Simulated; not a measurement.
**Predicting a coupling of Li2CuO2 from a short series in isotropic strain**

How does one exchange coupling of Li2CuO2 follow strain? One row of the series is withheld as a test of the fit.

Method: PBEsol with U = 6 eV on Cu d; plane-wave spin-polarised DFT, collinear, PAW, exchange couplings from one run's states; PAW set soft_1.

In doubt: couplings from runs with rigid moments are approximate, which bears on exchange couplings and what follows from them.

## (1) The starting structure

It takes space group C2/m (No. 12, monoclinic). The conventional cell has a = 6.503 Å, b = 2.869 Å, c = 5.295 Å, α = 90.00°, β = 103.22°, γ = 90.00°. Li has 4 O at 1.98 to 2.02 Å nearest. Nearest to Cu lie 4 O at 1.99 Å. Nearest to O lie 4 Li at 1.98 to 2.02 Å and 2 Cu at 1.99 Å. Farther neighbours and most contacts between anions are not listed.

## (2) The reference run

Contents of input.yaml:

```yaml
crystal:
  lattice:
    - [3.251525, -1.434435, 0.0]
    - [3.251525, 1.434435, 0.0]
    - [-2.421142, 0.0, 10.308908]
  atoms:
    - { symbol: Li, position: [0.172008, 0.172008, 0.323308] }
    - { symbol: Li, position: [0.172008, 0.172008, 0.823308] }
    - { symbol: Li, position: [0.827992, 0.827992, 0.176692] }
    - { symbol: Li, position: [0.827992, 0.827992, 0.676692] }
    - { symbol: Cu, position: [0.5, 0.5, 0.0], spin: 0.6 }
    - { symbol: Cu, position: [0.5, 0.5, 0.5], spin: -0.6 }
    - { symbol: O, position: [0.105455, 0.105455, 0.128415] }
    - { symbol: O, position: [0.105455, 0.105455, 0.628415] }
    - { symbol: O, position: [0.894545, 0.894545, 0.371585] }
    - { symbol: O, position: [0.894545, 0.894545, 0.871585] }
magnetization:
  spin_polarized: true
kpoints:
  mp_grid: { grid: [10, 10, 3] }
  band_path:
    path:
      - [0.0, 0.0, 0.0]
      - [-0.3013387637, 0.3013387637, 0.0]
      - [-0.6986612363, -0.3013387637, 0.0]
      - [-0.5, -0.5, 0.0]
      - [0.0, 0.0, 0.0]
      - [-0.5, -0.5, 0.5]
      - [-0.7058696481, -0.2941303519, 0.5]
    npoints: 11
hamiltonian:
  xc: pbesol
  hubbard:
    sites: [{ species: Cu, l: d, u_eff: 6.0, starting_ns: occupation_matrices }]
  pseudopotentials: { kind: paw, paw: { folder: soft_1 }, xc_functional: pbe }
scf:
  occupations: { method: fermi_dirac, width: 0.05 }
  lower_state_search: "off"
output:
  write_bands: true
  eigenstates:
    nscf_kmesh: { grid: [10, 10, 3] }
    top_band: c74
    exchange_couplings: { magnetic: [{ species: Cu }], moments: rigid }
checkpoint:
  read: ground.run
```

Command:

```sh
$ dft run input.yaml --threads 4 --pin off --max-ram 8192MiB --backend cpu --events-out ev --progress --plain --runs-dir out
```

Numbers of over 12 decimals in the logs are rounded to 6 here.

Output:

```text
[...]
k-point 0 ↑: bands = [... 33 lower, 4.9692, 5.1128, 5.1934, 6.3301, 8.0724, 9.0845, 10.2675, 11.9204, ... 7 higher]
  k-point 1 ↑: bands = [... 33 lower, 4.8545, 5.1034, 5.1364, 6.3342, 8.0711, 9.3460, 9.9296, 12.2870, ... 7 higher]
  k-point 2 ↑: bands = [... 33 lower, 4.8734, 4.9278, 5.1327, 6.0354, 7.8294, 9.4847, 10.4056, 12.1219, ... 7 higher]
  k-point 85 ↓: bands = [... 33 lower, 4.5738, 4.8786, 4.9060, 6.2281, 7.9998, 10.5547, 10.9639, 12.4065, ... 7 higher]
Occupation matrices written to <dir>
[key lines of the parts left out:]
SCF converged after 22 iterations
Magnetization: 0.0000 μB (37.0000 up, 37.0000 down)
Free energy (F): -16234.443280 eV
Fermi energy:    6.852832 eV
```

Run time: 55 s. Hardware: 4 threads of Arm Neoverse V2, shared host; peak memory 1.5 GiB; 3.6 min of CPU time.

The state is antiferromagnetic, the couplings are taken by the formula for rigid moments, and E = −Σ J_ij e_i·e_j over ordered pairs of unit vectors. The series follows the Cu–Cu pairs at 5.74 Å that are the strongest in this run. The other runs scale the cell and the atoms with it by 1 + ε, without relaxing, and converge the same order anew.

## (3) The series

| strain ε (%) | J (meV) | mean-field temperature (K) | largest moment (μB) | cheapest rotation on the mesh | gap |
| --- | --- | --- | --- | --- | --- |
| -4 | -3.828 | 72.0 | 0.59 | negative | open |
| -2 | -3.53 | 67.1 | 0.58 | negative | open |
| -1 | -3.398 | 65.0 | 0.58 | negative | open |
| 0 | -3.276 | 63.0 | 0.57 | negative | open |
| +1 | -3.162 | 61.2 | 0.57 | negative | open |
| +2 | ? | ? | ? | ? | ? |
| +4 | -2.864 | 56.4 | 0.55 | negative | open |

The cheapest rotation is the lowest energy of a small turn of the moments; a negative one marks a state that is not the lowest by its couplings. Wanted: J at strain ε = +2 %.

## (4) The fit

J is a net of several terms, and no law is assured; as a first guess try a power of the distance, |J| ∝ d^(−n), a straight line of ln|J| against ln(1 + ε): ln|J| = a + b ln(1 + ε), with n = −b.

| x = ln(1 + ε) | y = ln\|J\| | x − x̄ | y − ȳ | fit |
| --- | --- | --- | --- | --- |
| -0.04082 | 1.342 | -0.0372 | 0.140 | 1.337 |
| -0.02020 | 1.261 | -0.0166 | 0.0585 | 1.263 |
| -0.01005 | 1.223 | -0.00640 | 0.0204 | 1.226 |
| 0 | 1.187 | 0.00365 | -0.0162 | 1.190 |
| 0.009950 | 1.151 | 0.0136 | -0.0516 | 1.154 |
| 0.03922 | 1.052 | 0.0429 | -0.151 | 1.048 |

With x̄ = -0.003651 and ȳ = 1.203, least squares gives b = Σ(x − x̄)(y − ȳ)/Σ(x − x̄)² = -3.617 and a = ȳ − b x̄ = 1.190. At x = 0.01980 the line gives y = 1.118, so J = -3.06 meV.

## (5) What came out

```json
{"J predicted by the fit": "-3.06 meV", "J of the withheld run": "-3.06 meV", "mean-field temperature of the withheld run": "59.5 K", "largest moment of the withheld run": "0.565 μB", "its cheapest rotation and gap": "negative, open"}
```

The fit predicts -3.06 meV, and the withheld run gave -3.06 meV: a miss of under 1 %. The line holds the rows used within 1 % of J. The mean exponent is n = 3.6; between neighbouring rows it runs from 3.4 to 3.9. In 7 of the 7 runs the program gave no Tyablikov temperature (state not lowest). In every row the state is not the lowest by its own couplings, so another order may lie lower. Where the cheapest rotation is negative the state is not the lowest by its own couplings, or nearly so, and the mean-field temperature can be that of another order; the fit is made on J alone. At constrained moments the reference run gives -3.61 meV for these pairs.

Caveats: Computed site moments are counted inside spheres whose size follows the cell. Couplings at rigid moments can miss size and sign. Atoms were strained with the cell and not relaxed. Temperatures are mean-field values for classical spins, which lie above the model's own transition. Against total energies, these couplings put the other orders at 1.4 meV («antiferro q=(1/2,1/2,0) +−», self-consistent 0.69), 6.8 meV («ferro +», self-consistent 6.8), -1.5 meV («antiferro q=(0,1/2,1/2) +−», self-consistent 17) and -0.19 meV («antiferro q=(0,1/2,0) +−», self-consistent 19) a magnetic atom above «antiferro q=(0,0,1/2) +−» (free energies at a smearing of 0.05 eV; pairs out to 11.5 Å, the last 1 Å of which moves the sums by up to 0.045 meV; q in fractions of the reciprocal vectors of the smallest cell). The cell is a computed entry of a database, at its computed volume; whether it is the phase that this substance takes at low temperature was not checked, so the results belong to this structure alone. The program's own search for lower states was off in the run that this rests on.

[Logs and program files are shortened in this print: banners, set-up blocks, solver, clock and traceback lines can be left out without a mark of their own.]

[Logs are printed without paths, hosts, clocks, repeated set-up lines and the standing remarks that a program may print on its own settings, such as how far it seeks lower states.]

[Hosts, paths, dates, database ids (printed as entryN), source tags and the programs' standing remarks are cut or masked in the printed files.]

[Where a cell is said to come from a database of computed structures, the database is the Materials Project.]
